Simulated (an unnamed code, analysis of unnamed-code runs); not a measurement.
# Moving an added electron between Fe sites in K2FeF5 (C2/m), part 3 of 3

Question: does an added electron stay on the Fe atom where it is started in K2FeF5 (C2/m), and if so, how high is the barrier for a hop to another Fe site nearby? Model: a cell of 64 host atoms.

unnamed code; plane-wave PAW DFT, PBEsol+U; relaxation of all atoms of a supercell at fixed charge in a uniform background; PAW set soft_1.

So far. Step 3 (The electron on the first site): The largest changes of the moments are -0.52 μB on Fe18, -0.08 μB on F53 and -0.08 μB on F52. The largest part sits on the chosen site. Step 4 (The electron on the second site): The largest changes of the moments are -0.52 μB on Fe23, -0.08 μB on F64 and -0.08 μB on F57. The largest part sits on the chosen site.

## Step 5: Points on the line between the two structures

Level of this step: plane-wave PAW DFT, PBEsol+U; single point of a supercell at fixed charge in a uniform background; PAW set soft_1 (unnamed code).

All atoms move on the straight line between the two relaxed structures, 3.94 amu^1/2 Å long in mass-weighted terms. Each point starts from the state of the point before, once from either end, so that both localised states can be followed; the midpoint is also started with the carrier shared.

A.x0500/input.yaml reads:

```yaml
crystal:
  lattice:
    - [-3.43788964, 5.74881724, 6.4367545]
    - [9.56317507, 0.0, 6.44174617]
    - [13.00106471, 5.74881724, 0.00499167]
  atoms:
    - { symbol: K, position: [0.366509, 0.887039, 0.143224] }
    - { symbol: K, position: [0.36456, 0.896273, 0.636318] }
[... 31 atom lines left out ...]
    - { symbol: F, position: [0.360439, 0.302618, 0.641328] }
[... 4 atom lines left out ...]
    - { symbol: F, position: [0.639914, 0.695619, 0.360258] }
[... 12 atom lines left out ...]
    - { symbol: F, position: [0.659365, 0.27192, 0.592058] }
    - { symbol: F, position: [0.408392, 0.52217, 0.341622] }
[... 3 atom lines left out ...]
    - { symbol: F, position: [0.340788, 0.726288, 0.409508] }
[... 6 atom lines left out ...]
    - { symbol: F, position: [0.591951, 0.476341, 0.659763] }
total_charge: -1
basis:
  ecutwfc: 420
  xc_grid: 2
hamiltonian:
  xc: pbesol
  hubbard:
    sites: [{ species: Fe, l: d, u_eff: 4.0 }]
    projectors: ortho-atomic
  pseudopotentials: { kind: paw, paw: { folder: soft_1 }, xc_functional: pbe }
kpoints:
  mp_grid: { grid: [1, 1, 1] }
magnetization:
  spin_polarized: true
  initial_magnetization: 39
  spin_locking: { lock_magnetization: hard }
scf:
  occupations: { method: fermi_dirac, width: 0.01 }
  max_iter: 120
  lower_state_search: "off"
output:
  forces: true
  eigenvalues: true
  eigenstates: { localisation: true }
  write_density: true
  write_potential: true
  volumetric_format: npy
checkpoint:
  read: "../A.x0375.run"
  write: "../A.x0500.run"
  compress: false
  write_wavefunctions: true
  write_every: 100000
```

Started as:

```
> dft run input.yaml --threads 8 --pin off --max-ram 17899MiB --backend cpu --events-out ev --progress --plain --runs-dir out
```

Numbers of over 12 decimals in the logs are rounded to 6 here.

Log:

```text
[...]
Warning: checkpoint.read: the run can stay near the saved state's solution: 64 site(s) moved relative to the saved geometry (max |Δs| = 3.002e-3 fractional); [...]
[...]
Crystal: 64 atoms, lattice volume = 962.373 Å³
Basis set: ecut = 420 eV, 18853 PW (Γ), exchange–correlation on 128×160×192 points (8 copies of the dense FFT grid, shifted against one another)
Bands: 360, of which v1, the nominal top of the filled ones, is band 277 counted from 1 (276 counted from 0)
Symmetry: 1 space group operations
[...]
k-points: 1
[...]
Starting moments: Σ|m| = 39 μB on 8 of 64 sites; this step starts from the density that it was given
[...]
SCF iter   1: F=—  HF=-91899.705499 eV  |F-HF|=—  |Δ(HF+E_count)|=         —  Δρ=2.19e-2 (↑1.01e-3 ↓2.19e-2)  dr2=6.59e0  dr2_m=1.07e0  M=39.000 μB ∫|m|=39.144 μB  β_m=0.30  ethr=1.19e-3  ⟨swp⟩=4.0  Hψ=3693  notcnv=0
[...]
spin=Collinear: Resta preconditioning applied to the charge; magnetization (m = ρ↑ − ρ↓) channel mixes plain (no charge-response kernel on spin).
SCF iter   2: F=—  HF=-91900.114674 eV  |F-HF|=—  |Δ(HF+E_count)|=   4.09e-1  Δρ=2.22e-2 (↑3.90e-3 ↓2.22e-2)  dr2=6.91e0  dr2_m=8.14e-1  M=39.000 μB ∫|m|=39.140 μB  β_m=0.22  ethr=1.19e-3  ⟨swp⟩=3.0  Hψ=1535  notcnv=0
[...]
SCF iter  46: F=-91899.434622 eV  HF=-91899.434622 eV  |F-HF|=1.74e-8  |Δ(HF+E_count)|=   3.30e-9  Δρ=1.32e-6 (↑5.92e-8 ↓1.32e-6)  dr2=2.38e-8  dr2_m=3.74e-9  M=39.000 μB ∫|m|=39.138 μB  ethr=1.81e-11  ⟨swp⟩=17.0  Hψ=4866  notcnv=0
SCF 1 converged in 46 iterations: F = -91899.434622 eV  dr2 = 2.38e-8
[...]
SCF converged after 46 iterations
[...]
Magnetization: 39.0000 μB (296.0000 up, 257.0000 down)
Absolute magnetization: 39.1376 μB (∫|ρ↑−ρ↓|, with the PAW one-centre terms)
[...]
Per-site moments (μB) at R_I (Å): [(0.00181187, 1.082119), (0.00166916, 1.067029), (0.00206167, 1.073363), [... 61 left out ...]
Free energy (F): -91899.434622 eV
[...]
Internal energy: -91899.421169 eV  (E = F + TS)
E sigma→0 (E₀):  -91899.427896 eV
Entropy (-TS):   -0.013452 eV (-0.210 meV/atom)
Fermi energy:    5.397355 (↑ 5.960956, ↓ 5.397355) eV
[...]
--- Forces (eV/Å), atoms counted from 1 ---
  atom   1  K     -0.00847899     0.00254741    -0.01096084
  atom   2  K     -0.01402279    -0.00000453    -0.01146686
  [... 8 atoms left out ...]
  atom  11  K     -0.00256863    -0.00030401     0.00517525
  [... 2 atoms left out ...]
  atom  14  K      0.00284753     0.00000744    -0.00514543
  [... 3 atoms left out ...]
  atom  18  Fe    -0.01250077     0.00045193     0.09150087
  [... 4 atoms left out ...]
  atom  23  Fe     0.01225100     0.00071042    -0.09228655
  [... 10 atoms left out ...]
  atom  34  F     -0.06394565    -0.00146961     0.00605130
  [... 4 atoms left out ...]
  atom  39  F      0.06423360    -0.00013700    -0.00601474
  [... 12 atoms left out ...]
  atom  52  F      0.00302807    -0.09584855    -0.08951372
  atom  53  F      0.00458743     0.09660494    -0.08923659
  [... 3 atoms left out ...]
  atom  57  F     -0.00354247     0.09555675     0.08960111
  [... 6 atoms left out ...]
  atom  64  F     -0.00370147    -0.09685859     0.08916726
  max |Σ_I F_I| component: 2.73e-5 eV/Å
--- Band table (eV) ---
[...]
Occupation matrices written to <dir>
```

The job ended after 30 s (8 threads of Arm Neoverse V2, shared host; peak memory 2.1 GiB).

Reading the cycles: dr2 is the Hartree energy of the density residual (eV), the measure of convergence; HF is the Harris–Foulkes estimate of the energy, which meets the free energy F at convergence.

From eigenstates.tsv, first k-point; energies on the run's zero. The participation number counts the atoms that a state is spread over, of 64; bands count from 0.

```
spin  band  energy (eV)  occupation  participation  largest share on  share
down   252        2.020        1.00           16.2               F46   0.10
down   253        2.037        1.00           11.2               F52   0.16
down   254        2.038        1.00           10.0               F39   0.20
down   255        2.060        1.00            7.1               F57   0.19
down   256        5.393        0.60            3.2              Fe23   0.39
down   257        5.402        0.40            3.2              Fe18   0.39
down   258        5.830        0.00            7.6              Fe19   0.21
down   259        5.835        0.00            7.7              Fe22   0.21
down   260        5.942        0.00            5.7              Fe19   0.27
down   261        5.952        0.00            5.7              Fe22   0.27
down   262        5.960        0.00            6.2              Fe20   0.20
  up   290        2.771        1.00           26.8              Fe20   0.05
  up   291        2.784        1.00           26.6              Fe21   0.05
  up   292        3.121        1.00           12.5              Fe18   0.14
  up   293        3.141        1.00           12.1              Fe23   0.14
  up   294        3.221        1.00           14.9              Fe18   0.16
  up   295        3.222        1.00           15.0              Fe23   0.16
  up   296        8.694        0.00           62.6               F42   0.02
  up   297       10.305        0.00           57.7              Fe23   0.02
  up   298       10.381        0.00           47.5               F35   0.03
  up   299       11.056        0.00           37.4               F42   0.05
  up   300       11.085        0.00           35.7               F41   0.06
```

Spin density in the ac plane at fractional y = 0.500, through the centre, with atoms of K and F within 0.45 Å of it.

Ten even steps from '_' (0.00 e/Å³) to '@' (0.31 e/Å³), each cell a mean:
```
____________________________________________________
____________________________________________________
____________________----____________________________
__________________..****..__________________________
____________________________________________________
++..______________________________________________--
::________________________________________________::
______________________________..____________________
____________________________::**::__________________
____________________________________________________
____________________________________________________
____________________________________________________
____________________________________________________
____________________________________________________
____________________..::____________________________
____________________====____________________________
____________________________________________________
++..______________________________________________--
::________________________________________________::
______________________________....__________________
____________________________--@@==__________________
______________________________..____________________
____________________________________________________
____________________________________________________
```
Columns run along a (9.3 Å), rows up along c (14.2 Å). Atoms in or near the plane, at fractional coordinates: K at (0.69, 0.31), K at (0.70, 0.80), K at (0.30, 0.20), K at (0.31, 0.69), F at (0.00, 0.25), F at (0.00, 0.75), F at (0.41, 0.34), F at (0.41, 0.85), F at (0.59, 0.15), F at (0.59, 0.66).

Electrostatic potential energy in the ac plane at fractional y = 0.500, through the centre, with atoms of K and F within 0.45 Å of it. With pseudopotentials it is smooth inside the atoms' cores, unlike the true potential.

Ten even steps from '_' (-36 eV) to '@' (11 eV), each cell a mean:
```
@@@@%%######%%@@@@@@@@@@@@@@@@@@@@@@@@@@@@@@@@@@@@@@
@@@@##++++**%%@@@@@@@@@@@@@@@@@@@@@@@@@@@@@@@@@@@@@@
@@@@%%####%%%%@@@@##--::**@@@@@@@@%%####%%@@@@@@@@@@
@@@@@@@@@@@@@@@@@@==____==@@@@%%**::__..++%%@@@@@@@@
##%%@@@@@@@@@@@@@@@@####@@@@@@%%==______==%%@@@@@@%%
__::%%@@@@@@@@%%%%@@@@@@@@@@@@@@##++++**%%@@@@@@**__
..++@@@@@@%%**----==##@@@@@@@@@@@@@@@@@@@@@@@@@@##::
@@@@@@@@@@##::____..**%%@@@@**--++%%@@@@@@@@@@@@@@@@
@@@@@@@@@@##==::::==%%@@@@##..__..##@@@@@@%%%%%%@@@@
@@@@@@@@@@@@%%%%%%@@@@@@@@@@##**%%@@@@%%##****##%%@@
@@@@@@@@@@@@@@@@@@@@@@@@@@@@@@@@@@@@@@%%##++++##%%@@
@@@@@@@@@@@@@@@@@@@@@@@@@@@@@@@@@@@@@@@@%%%%%%%%@@@@
@@@@%%##**##%%@@@@@@@@@@@@@@@@@@@@@@@@@@@@@@@@@@@@@@
@@@@##++==++##@@@@@@@@@@@@@@@@@@@@@@@@@@@@@@@@@@@@@@
@@@@%%######%%@@@@##----##@@@@@@%%##**##%%@@@@@@@@@@
@@@@@@@@@@@@@@@@@@==____==@@@@%%++..__..==%%@@@@@@@@
##%%@@@@@@@@@@@@@@%%####@@@@@@%%==____..++%%@@@@@@%%
__::%%@@@@@@@@%%%%%%@@@@@@@@@@@@##**++**%%@@@@@@**__
..++@@@@@@%%++--::==##@@@@@@@@@@@@@@@@@@@@@@@@@@##::
@@@@@@@@%%**..____..**%%@@@@**--++%%@@@@@@@@@@@@@@@@
@@@@@@@@@@##++::--++%%@@@@##..__..##@@@@@@%%%%@@@@@@
@@@@@@@@@@@@%%%%%%@@@@@@@@@@##++##@@@@@@%%****##%%@@
@@@@@@@@@@@@@@@@@@@@@@@@@@@@@@@@@@@@@@%%##++++##%%@@
@@@@@@@@@@@@@@@@@@@@@@@@@@@@@@@@@@@@@@@@%%%%%%%%@@@@
```
Columns run along a (9.3 Å; values clipped at the 3rd and 97th percentile), rows up along c (14.2 Å). Atoms in or near the plane, at fractional coordinates: K at (0.69, 0.31), K at (0.70, 0.80), K at (0.30, 0.20), K at (0.31, 0.69), F at (0.00, 0.25), F at (0.00, 0.75), F at (0.41, 0.34), F at (0.41, 0.85), F at (0.59, 0.15), F at (0.59, 0.66).

Valence density in the ac plane at fractional y = 0.500, through the centre, with atoms of K and F within 0.45 Å of it. It is the smooth field of the valence electrons, not physical close to the nuclei.

Ten steps, logarithmic in the rise over the least value, from '0' (0 e/Å³) to '9' (11 e/Å³), each cell a mean:
```
00133310000000000000000000
01345421012210000000000000
01233211257852101233200000
00000001369963114676520000
54200000135431025777520024
98410001111000013454200258
86310246653100122110000258
21001367774113576410000012
00000356652124898520011100
00000012210013554211344310
00000000000000110001355320
00000000000000000001122100
00133320000000000000000000
01345431012210000000000000
01233311257752101343200000
00000001369963125777520000
43200000235531125777520024
97410012221100013444200258
86310246653100111110000258
22001467764113576410000012
00000356642125898520011100
00000011110013565211234310
00000000000000111001344310
00000000000000000000122100
```
Columns run along a (9.3 Å), rows up along c (14.2 Å). Atoms in or near the plane, at fractional coordinates: K at (0.69, 0.31), K at (0.70, 0.80), K at (0.30, 0.20), K at (0.31, 0.69), F at (0.00, 0.25), F at (0.00, 0.75), F at (0.41, 0.34), F at (0.41, 0.85), F at (0.59, 0.15), F at (0.59, 0.66).

Free energies from the first end:

```csv
started from,fraction,energy (eV),moment change on Fe18 (μB),on Fe23 (μB)
first site,0,0.000,-0.52,-0.01
first site,0.125,0.022,-0.48,-0.01
first site,0.25,0.054,-0.39,-0.07
first site,0.375,0.072,-0.30,-0.14
first site,0.5,0.078,-0.22,-0.22
first site,0.625,0.072,-0.14,-0.30
second site,0.875,0.022,-0.01,-0.48
second site,0.75,0.054,-0.07,-0.39
second site,0.625,0.072,-0.14,-0.30
second site,0.5,0.078,-0.22,-0.22
second site,0.375,0.072,-0.30,-0.14
shared,0.5,0.078,-0.22,-0.22
second site,1,0.000,-0.01,-0.52
```

## Step 6: Summary of results

| Quantity | Value |
| --- | --- |
| barrier forward | 0.08 eV |
| barrier backward | 0.08 eV |
| distance of the two sites without the carrier | 4.65 Å |
| carrier at the midpoint | shared |

On this line the electron must cross 0.08 eV to hop 4.65 Å; both ends have the same energy within 0.005 eV. At the midpoint the lowest state found shares the carrier between both sites, and no finished start kept it on one. That fits an adiabatic hop but does not prove it, since self-interaction left by this U favours sharing too. With an assumed attempt frequency of 1e13 per second the rate at 300 K would be 5e+11 per second for this barrier, if every crossing succeeded. A straight line need not be the lowest path, so the true barrier at this U can be lower, or higher if the ends can still break their symmetry. A shorter hop, 4.06 Å to Fe24, was not computed. No run compares the localised electron with one spread in the band, so its binding is unknown and the barrier may exceed it. The magnetic order was assumed and need not be the ground state. The total moment is locked, so a carrier of the other spin direction was not tried. The program's search for lower electronic states was switched off in all runs, so that each state is followed; none is shown to be the lowest at its structure. No image-charge correction is applied; it nearly cancels along the line while the charge stays localised. What this leaves open: sampling at the zone centre alone can move energies of charged and open-shell states by tenths of an eV or more in cells of this size; gap and trapping depend on the U chosen (Fe d 4.0 eV).

[Logs are printed without paths, hosts, clocks, repeated set-up lines and the standing remarks that a program may print on its own settings, such as how far it seeks lower states.]

[Hosts, paths, dates, database ids (printed as entryN), source tags and the programs' standing remarks are cut or masked in the printed files.]
